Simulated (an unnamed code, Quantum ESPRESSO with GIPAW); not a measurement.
# Shieldings and field gradients in HBr

Aim: the magnetic shielding tensor of every site in HBr and the field gradients at its nuclei.

Main program and level: Quantum ESPRESSO with GIPAW 8.0dev (patched build); DFT, PBE, plane-wave PAW (pslibrary 1.0.0 recipes), scalar-relativistic, GIPAW; a patched development version of the program.

## (1) Starting point

It takes space group Cmc2_1 (No. 36, orthorhombic). Conventional cell: a = 6.120 Å, b = 5.440 Å, c = 5.614 Å, α = 90.00°, β = 90.00°, γ = 90.00°. Br has 1 H at 1.46 Å nearest. Nearest to H lie 1 Br at 1.46 Å. Farther neighbours and most contacts between anions are not listed.

The cell is an entry of the Crystallography Open Database; it need not be the form that is stable at ambient conditions.

This structure had its hydrogen atoms relaxed beforehand (DFT, PBE-D3(BJ), plane-wave PAW (pslibrary 1.0.0 recipes), Quantum ESPRESSO with GIPAW), starting from the database entry, since shieldings follow bond lengths closely.

## (2) Self-consistent run

GIPAW is a response on top of the ground state, so the wavefunctions come first. Their errors pass straight into the induced current, hence the tight threshold. No empty states are asked for: the response is solved without them. The D3 switch adds an energy alone and leaves the states untouched. The mesh has a spacing of 0.31 Å⁻¹ at most. The PAW files were made with ld1.x from the pslibrary 1.0.0 recipes, with GIPAW reconstruction switched on.

Contents of scf.in:

```
&control
  calculation = 'scf'
  prefix = 'x'
  outdir = './tmp/'
  pseudo_dir = './'
/
&system
  ibrav = 0
  nat = 4
  ntyp = 2
  ecutwfc = 55
  ecutrho = 330
  nbnd = 8
  vdw_corr = 'grimme-d3'
  dftd3_version = 4
/
&electrons
  conv_thr = 1.0d-10
  mixing_beta = 0.7
  electron_maxstep = 100
/
ATOMIC_SPECIES
  Br 79.904 Br.pbe-n-kjpaw_psl.1.0.0-gipaw.UPF
  H 1.008 H.pbe-kjpaw_psl.1.0.0-gipaw.UPF
CELL_PARAMETERS angstrom
  3.06000000 -2.72000000 0.00000000
  3.06000000 2.72000000 0.00000000
  0.00000000 0.00000000 5.61400000
ATOMIC_POSITIONS crystal
  Br 0.75000000 0.25000000 0.50000000
  Br 0.25000000 0.75000000 0.00000000
  H 0.93505602 0.06494398 0.31106435
  H 0.06494398 0.93505602 0.81106435
K_POINTS automatic
  5 5 4 0 0 0
```

The run is started by

```console
$ mpirun -np 2 pw.x -nk 2 -in scf.in > scf.out
```

Log:

```text
using ibrav=0 with symmetry is DISCOURAGED, use correct ibrav instead

     bravais-lattice index     =            0
     lattice parameter (alat)  =       7.7368  a.u.
     unit-cell volume          =     630.6514 (a.u.)^3
     number of atoms/cell      =            4
     number of atomic types    =            2
     number of electrons       =        16.00
     number of Kohn-Sham states=            8
     kinetic-energy cutoff     =      55.0000  Ry
     charge density cutoff     =     330.0000  Ry
     scf convergence threshold =      1.0E-10
     mixing beta               =       0.7000
     number of iterations used =            8  plain     mixing
     Exchange-correlation= SLA-PW-PBX-PBC
                           (   1   4   3   4   0   0   0)
[...]
Br                7.00    79.90400     Br( 1.00)
     H                 1.00     1.00800     H ( 1.00)

      4 Sym. Ops. (no inversion) found ( 2 have fractional translation)
[...]
DFT-D3 Dispersion Correction (3-body terms):
       Reference C6 values for interpolation:

         atom   Coordination number   C6
         H          0.912             6.05
         H          0.000            15.18
         Br         0.000           334.26
         Br         0.997           338.48

       Values used:

         atom   Coordination number  R0_AB[au]  C6      C8
         Br         1.275            3.181    338.47  21400.89
         Br         1.275            3.181    338.47  21400.89
         H          1.036            2.062      6.15     74.36
         H          1.036            2.062      6.15     74.36

         Molecular C6 ( Ry / a.u.^6 ) =      1743.38

     number of k points=    27
[...]
Dense  grid:    63889 G-vectors     FFT dimensions: (  45,  45,  64)

     Smooth grid:    34733 G-vectors     FFT dimensions: (  40,  40,  54)

     Initial potential from superposition of free atoms

     starting charge      15.9999, renormalised to      16.0000
     Starting wfcs are   10 randomized atomic wfcs

     Self-consistent Calculation

     iteration #  1     ecut=    55.00 Ry     beta= 0.70
     Davidson diagonalization with overlap
     ethr =  1.00E-02,  avg # of iterations =  2.0

     Threshold (ethr) on eigenvalues was too large:
     Diagonalizing with lowered threshold

     Davidson diagonalization with overlap
     ethr =  2.62E-04,  avg # of iterations =  2.0

     total energy              =    -411.16488177 Ry
     estimated scf accuracy    <       0.04271029 Ry

     iteration #  2     ecut=    55.00 Ry     beta= 0.70
     Davidson diagonalization with overlap
     ethr =  2.67E-04,  avg # of iterations =  2.0

     total energy              =    -411.16884538 Ry
     estimated scf accuracy    <       0.00231566 Ry

     iteration #  3     ecut=    55.00 Ry     beta= 0.70
[...]
total energy              =    -411.16914665 Ry
     estimated scf accuracy    <       0.00014324 Ry

[...]
total energy              =    -411.16917060 Ry
[...]
iteration #  8     ecut=    55.00 Ry     beta= 0.70
     Davidson diagonalization with overlap
     ethr =  3.80E-11,  avg # of iterations =  3.0

     total energy              =    -411.16917060 Ry
     estimated scf accuracy    <          3.6E-09 Ry

     iteration #  9     ecut=    55.00 Ry     beta= 0.70
     Davidson diagonalization with overlap
     ethr =  2.26E-11,  avg # of iterations =  2.0

     End of self-consistent calculation
     [one-electron energies left out]

!    total energy              =    -411.16917060 Ry
     total all-electron energy =    -10428.320604 Ry
     estimated scf accuracy    <          4.5E-11 Ry

     The total energy is the sum of the following terms:
     one-electron contribution =      -9.24332864 Ry
     hartree contribution      =      10.64188729 Ry
     xc contribution           =     -18.63463205 Ry
     ewald contribution        =     -42.56589795 Ry
     DFT-D3 Dispersion         =      -0.03022212 Ry
     one-center paw contrib.   =    -351.33697712 Ry

     convergence has been achieved in   9 iterations
[...]
JOB DONE.
```

It converged in 9 cycles to an estimated accuracy of 4e-11 Ry, on 27 irreducible k-points.

## (3) Magnetic response

The job finds the current that a weak uniform field induces (applied as a long wave, q_gipaw) and the field that this current makes at each nucleus. On atoms with p or d valence electrons much of the paramagnetic part arises close to the nucleus, where the PAW partial waves rebuild the true states. pawproj makes the reconstruction use the PAW data sets' own projectors.

Contents of nmr.in:

```
&inputgipaw
  job = 'nmr'
  prefix = 'x'
  tmp_dir = './tmp/'
  restart_mode = 'from_scratch'
  verbosity = 'low'
  q_gipaw = 0.01
  spline_ps = .true.
  conv_threshold = 1.0d-14
  use_nmr_macroscopic_shape = .true.
  pawproj(1) = .true.
  pawproj(2) = .true.
/
```

The run is started by

```console
$ mpirun -np 2 gipaw.x -in nmr.in > nmr.out
```

Log:

```text
[banner, memory and clock lines left out]
[a note of our patched build left out]

     Parallelizing q-star over 1 images

     IMPORTANT: XC functional enforced from input :
     Exchange-correlation= PBE
                           (   1   4   3   4   0   0   0)
     Any further DFT definition will be discarded
     Please, verify this is what you really want
[...]
projs nearly linearly dependent: l=0  n1,n2= 1, 2  s=  0.99968852
[...]
alpha_pv=     28.3185 eV

     spline_ps is .false., expect some extrapolation errors

     q-space interpolation up to    66.00 Rydberg

     GIPAW job: nmr
     NMR macroscopic correction: yes
             0.6667          0.0000          0.0000
             0.0000          0.6667          0.0000
             0.0000          0.0000          0.6667
[...]
Computing the magnetic susceptibility     isolve=0    ethr=  0.1000E-13
     Starting from scratch
     k-point #    1 of    27      pool #  1
[...]
End of magnetic susceptibility calculation

     f-sum rule (1st term):
           -17.0465          0.0000          0.0000
             0.0000        -17.0412          0.0000
             0.0000          0.0000        -17.0380

     f-sum rule (2nd term):
             0.0387         -0.0000          0.0000
            -0.0000          0.0341          0.0000
             0.0000          0.0000          0.0333

     f-sum rule (should be   -17.0038):
           -17.0079          0.0000          0.0000
             0.0000        -17.0071          0.0000
             0.0000          0.0000        -17.0046

[... susceptibilities left out ...]
     Contributions to the NMR chemical shifts: -------------------------------

     Macroscopic shape contribution in ppm:                    7.76
             7.4918          0.0000         -0.0000
             0.0000          7.7589         -0.0000
            -0.0000         -0.0000          8.0346

     Core contribution in ppm:

     Atom  1  Br  pos: (  0.747409 -0.332182  0.685614)  core sigma:        3103.41
     Atom  2  Br  pos: (  0.747409  0.332182  0.000000)  core sigma:        3103.41
     Atom  3  H   pos: (  0.747409 -0.578071  0.426540)  core sigma:           0.00
     Atom  4  H   pos: (  0.747409  0.578071  1.112154)  core sigma:           0.00

     Bare contribution in ppm:

     Atom  1  Br  pos: (  0.747409 -0.332182  0.685614)  bare sigma:          51.78
[...]
Atom  2  Br  pos: (  0.747409  0.332182  0.000000)  bare sigma:          51.78
[...]
Atom  3  H   pos: (  0.747409 -0.578071  0.426540)  bare sigma:          17.07
[...]
Atom  4  H   pos: (  0.747409  0.578071  1.112154)  bare sigma:          17.07
[...]
Diamagnetic contribution in ppm:

     Atom  1  Br  pos: (  0.747409 -0.332182  0.685614)  dia sigma:          -1.74
[...]
Atom  2  Br  pos: (  0.747409  0.332182  0.000000)  dia sigma:          -1.74
[...]
Atom  3  H   pos: (  0.747409 -0.578071  0.426540)  dia sigma:           0.87
[...]
Atom  4  H   pos: (  0.747409  0.578071  1.112154)  dia sigma:           0.87
[...]
Paramagnetic contribution in ppm:

     Atom  1  Br  pos: (  0.747409 -0.332182  0.685614)  para sigma:       -1420.89
[...]
Atom  2  Br  pos: (  0.747409  0.332182  0.000000)  para sigma:       -1420.89
[...]
Atom  3  H   pos: (  0.747409 -0.578071  0.426540)  para sigma:           0.00
[...]
Atom  4  H   pos: (  0.747409  0.578071  1.112154)  para sigma:           0.00
[...]
Paramagnetic US occ-occ contribution in ppm:

     Atom  1  Br  pos: (  0.747409 -0.332182  0.685614)  para_oo sigma:          -0.02
[...]
Atom  2  Br  pos: (  0.747409  0.332182  0.000000)  para_oo sigma:          -0.02
[...]
Atom  3  H   pos: (  0.747409 -0.578071  0.426540)  para_oo sigma:           0.00
[...]
Atom  4  H   pos: (  0.747409  0.578071  1.112154)  para_oo sigma:           0.00
[...]
Paramagnetic US L_R Q_R contribution in ppm:

     Atom  1  Br  pos: (  0.747409 -0.332182  0.685614)  para_lq sigma:         512.22
[...]
Atom  2  Br  pos: (  0.747409  0.332182  0.000000)  para_lq sigma:         512.22
[...]
Atom  3  H   pos: (  0.747409 -0.578071  0.426540)  para_lq sigma:           0.00
[...]
Atom  4  H   pos: (  0.747409  0.578071  1.112154)  para_lq sigma:           0.00
[...]
Total NMR chemical shifts in ppm: ---------------------------------------
     (adopting the Simpson convention for anisotropy and asymmetry)-----------

     Atom  1  Br  pos: (  0.747409 -0.332182  0.685614)  Total sigma:        2252.51
          2007.7366          0.0000         -0.0000
             0.0000       2326.7670        323.8275
             0.0000        323.1982       2423.0210

     Br      1    anisotropy:    674.19    eta:    0.0892
[...]
Atom  2  Br  pos: (  0.747409  0.332182  0.000000)  Total sigma:        2252.51
[... its tensor is left out ...]
     Atom  3  H   pos: (  0.747409 -0.578071  0.426540)  Total sigma:          25.69
            18.4392         -0.0000         -0.0000
            -0.0000         28.1653         11.5257
            -0.0000         10.7139         30.4773

     H       3    anisotropy:     22.21    eta:    0.0201
[...]
Atom  4  H   pos: (  0.747409  0.578071  1.112154)  Total sigma:          25.69
[... its tensor is left out ...]
```

The f-sum rule is met to 0.0041 of 17.0 (0.02 %). Converged shieldings require that this miss be small, but a small miss does not prove them.

From the symmetric part of each tensor, with principal values σ11 ≤ σ22 ≤ σ33: σ_iso is their mean, the span is σ33 − σ11 and the skew 3(σ_iso − σ22)/span. (gipaw.x prints an anisotropy in another convention.)

```tsv
site	atom no.	atoms in cell	σ_iso (ppm)	span (ppm)	skew
Br	1	2	2245	694	0.89
H	3	2	17.93	22.33	0.94
```

The printed totals hold a macroscopic shape term of 7.8 ppm, which is taken off the shieldings here and below (some reference lines add a sphere's term back, as they say). It is the term of a spherical sample, from the valence susceptibility, a rough estimate, since the susceptibility converges slowly and lacks part of the PAW terms. Differences within the crystal don't depend on it, but shieldings of different compounds can't be compared to better than a few ppm without it.

In this run the largest span among the lighter atoms is that of H (site symmetry m), with principal values 10.26, 10.95 and 32.59 ppm. On Br the most shielded direction lies along its short bond to H: a field along the bond can't mix the bonding orbital with those across it, so the paramagnetic term is smallest there. On H the most shielded direction lies along its short bond to Br.

How the isotropic values are made up (ppm). The core part is that of the free atom's core; bare is the current of the smooth valence states; the last two are what the PAW spheres add to the diamagnetic and the paramagnetic current:

```tsv
site	core	bare	reconstruction, dia	reconstruction, para
Br	3103.4	51.8	-1.7	-908.7
H	0.0	17.1	0.9	0.0
```

## (4) Field gradients

2H and 81Br have a quadrupole moment, which couples to the field gradient and broadens the lines. The gradient is a property of the ground-state density and needs no response; it is taken from a second code that counts the whole PAW charge. C_Q = eQV_zz/h, with Q = 0.00285783 barn for 2H, 0.2579 barn for 81Br.

This step: DFT, PBE, plane-wave PAW, default files (PAW set soft_2), scalar-relativistic, field gradients (unnamed code), on the same atoms.

Contents of input.yaml:

```yaml
crystal:
  lattice:
    - [3.06, -2.72, 0.0]
    - [3.06, 2.72, 0.0]
    - [0.0, 0.0, 5.614]
  atoms:
    - { symbol: Br, position: [0.75, 0.25, 0.5] }
    - { symbol: Br, position: [0.25, 0.75, 0.0] }
    - { symbol: H, position: [0.935056016, 0.064943984, 0.3110643543] }
    - { symbol: H, position: [0.064943984, 0.935056016, 0.8110643543] }
kpoints:
  mp_grid: { grid: [5, 5, 4] }
scf:
  occupations: { method: fixed }
hamiltonian:
  xc: pbe
output:
  forces: false
  stress: false
  efg: { quadrupole_moments_barn: { Br: 0.2579, H: 0.00285783 } }
```

The run is started by

```console
$ dft run input.yaml --threads 2 --pin off --max-ram 4096MiB --backend cpu --events-out ev --progress --plain --runs-dir out
```

Log:

```text
[... set-up, SCF cycles and energies left out ...]
--- PAW observables at the nuclei: V_zz in 10²¹ V/m², potentials from the cell's mean, atoms counted from 1 ---
  atom   1  Br V_zz =   +61.993588   η = 0.1947   by run symmetry: allowed   C_q = +386.5917 MHz
  atom   2  Br V_zz =   +61.993588   η = 0.1947   by run symmetry: allowed   C_q = +386.5917 MHz
  atom   3  H  V_zz =    +1.579445   η = 0.0271   by run symmetry: allowed   C_q = +0.1091 MHz
  atom   4  H  V_zz =    +1.579445   η = 0.0271   by run symmetry: allowed   C_q = +0.1091 MHz
[the lines on potentials at the nuclei are left out]
```

It took 2.1 s on 2 threads; peak memory 0.33 GiB.

gipaw.x (job efg) gives them too; on PAW files it lacks the augmentation charge of neighbouring atoms. V_zz in 10²¹ V/m²:

```tsv
site	unnamed code	gipaw.x	η_Q, first	η_Q, second
Br	61.994	60.279	0.19	0.20
H	1.579	1.083	0.03	0.06
```

Among gradients over 0.05 the ratio is farthest from one on H, by 31 %; the first column is used below.

The coupling of 81Br on Br (spin 3/2, C_Q 386.59 MHz) is strong: ν_Q = 3C_Q/[2I(2I−1)] reaches 178 % of the Zeeman splitting at 9.4 T. Second-order theory fails there; such lines are recorded static at high field, or by NQR.

## (5) Sites, surroundings and shifts

Covalently bonded atoms count as neighbours within 1.18 times the sum of their radii. Otherwise a cation's neighbours lie within 1.2 times its shortest bond (1.3 for large cations, each anion's radius taken off where they differ), and an anion's are the cations that count it.

```tsv
site	atom no.	atoms in cell	surroundings	bonds (Å)	σ_iso (ppm)	C_Q (MHz)	η_Q
Br	1	2	bound to H	1.462	2245	386.6	0.19
H	3	2	bound to Br	1.462	17.93	0.109	0.03
```

## (6) Other settings and structures

Each row names what was changed: another cutoff tests the basis; another cell volume at fixed fractional coordinates shows the pull of bond length.

Changes of σ_iso (ppm) against the run above (PBE, cutoffs 55 and 330 Ry, mesh 5×5×4).

```tsv
run	f-sum miss	Br	H
cutoffs 35 and 230 Ry (coarse on purpose)	0.0053	-4.8	-0.20
volume × 1.040	0.0034	-17.4	+0.04
cutoffs 70 and 420 Ry	0.0034	-0.7	+0.02
```

The largest move is -17.4 ppm, on Br, from volume × 1.040.

## (7) A run with a fault

For contrast, the same job on a spoilt input.

scf.in: that of step 2 with these lines changed.

```diff
@@ -22,4 +22,4 @@
 ATOMIC_SPECIES
-  Br 79.904 Br.pbe-n-kjpaw_psl.1.0.0-gipaw.UPF
-  H 1.008 H.pbe-kjpaw_psl.1.0.0-gipaw.UPF
+  Br 79.904 Br.pbe-n-kjpaw_psl.1.0.0.UPF
+  H 1.008 H.pbe-kjpaw_psl.1.0.0.UPF
 CELL_PARAMETERS angstrom
```

The run is started by

```console
$ mpirun -np 2 pw.x -nk 2 -in scf.in > scf.out
```

This SCF reached its threshold; then the response:

nmr.in: that of step 3 with these lines changed.

```diff
@@ -10,4 +10,2 @@
   use_nmr_macroscopic_shape = .true.
-  pawproj(1) = .true.
-  pawproj(2) = .true.
 /
```

The run is started by

```console
$ mpirun -np 2 gipaw.x -in nmr.in > nmr.out
```

Log:

```text
[banner, memory and clock lines left out]
[a note of our patched build left out]

     Parallelizing q-star over 1 images

     IMPORTANT: XC functional enforced from input :
     Exchange-correlation= PBE
                           (   1   4   3   4   0   0   0)
     Any further DFT definition will be discarded
     Please, verify this is what you really want

     WARNING: the pseudopotential of Br has no GIPAW data: results for this element lack core and reconstruction terms
     WARNING: the pseudopotential of H has no GIPAW data: results for this element lack core and reconstruction terms
[...]
alpha_pv=     28.3185 eV

     spline_ps is .false., expect some extrapolation errors

     q-space interpolation up to    66.00 Rydberg

     GIPAW job: nmr
     NMR macroscopic correction: yes
             0.6667          0.0000          0.0000
             0.0000          0.6667          0.0000
             0.0000          0.0000          0.6667
[...]
Computing the magnetic susceptibility     isolve=0    ethr=  0.1000E-13
     Starting from scratch
[...]
Paramagnetic US L_R Q_R contribution in ppm:

     Atom  1  Br  pos: (  0.747409 -0.332182  0.685614)  para_lq sigma:           0.00
[...]
Atom  2  Br  pos: (  0.747409  0.332182  0.000000)  para_lq sigma:           0.00
[...]
Atom  3  H   pos: (  0.747409 -0.578071  0.426540)  para_lq sigma:           0.00
[...]
Atom  4  H   pos: (  0.747409  0.578071  1.112154)  para_lq sigma:           0.00
[...]
Total NMR chemical shifts in ppm: ---------------------------------------
     (adopting the Simpson convention for anisotropy and asymmetry)-----------

     Atom  1  Br  pos: (  0.747409 -0.332182  0.685614)  Total sigma:          59.54
[...]
Br      1    anisotropy:     22.96    eta:    0.1411
[...]
Atom  2  Br  pos: (  0.747409  0.332182  0.000000)  Total sigma:          59.54
[...]
Atom  3  H   pos: (  0.747409 -0.578071  0.426540)  Total sigma:          24.83
[...]
H       3    anisotropy:     22.21    eta:    0.0201
[...]
Atom  4  H   pos: (  0.747409  0.578071  1.112154)  Total sigma:          24.83
[...]
```

The run ends without an error, but the fault (files without GIPAW data) moves σ_iso of Br by -2193.0 ppm (both without the shape term); the f-sum rule is missed by 0.0041 electrons. Its numbers are not to be used. Without partial waves and core orbitals the core and reconstruction terms are missing.

## (8) Results

```
1H shielding without shape term   : 17.93 ppm
2H size of C_Q                    : 0.109 MHz
81Br shielding without shape term : 2245 ppm
81Br size of C_Q                  : 386.59 MHz
```

What this shows: 1H has one site (bound to Br), with isotropic shielding 17.93 ppm (shape term left out). A shift needs a reference, δ = σ_ref − σ, fixed on measured compounds; for 1H of this kind at this level too few were at hand, or they scattered too widely about a line, so none is given. Going to cutoffs 70 and 420 Ry changes no isotropic shielding by more than 0.67 ppm, so the main run is converged in that respect. A finer mesh was not carried through on these files. The run with cutoffs 35 and 230 Ry is off by 0.20 ppm on H, and by 4.8 ppm at most. Hydrogen's values are less sure: spans of ¹H carry errors of some ppm on PAW files, the bulk susceptibility matters on its narrow scale, and it is treated as a fixed classical nucleus at 0 K. This build of gipaw.x prints that it is not audited and that its numbers are no references by themselves. It also reports spline_ps as false although the input sets it; why was not traced. 1 further run of this session failed or came with warnings and is not shown (1 stopped by an error).

[Banner, clock, file and message-heading lines were taken out of the pw.x and gipaw.x logs.]

[Logs are printed without paths, hosts, clocks, repeated set-up lines and the standing remarks that a program may print on its own settings, such as how far it seeks lower states.]

[Hosts, paths, dates, database ids (printed as entryN), source tags and the programs' standing remarks are cut or masked in the printed files.]

[Where no reference line passes its bar on scatter, no shift is given, so a measured shift of this compound may stand uncompared.]
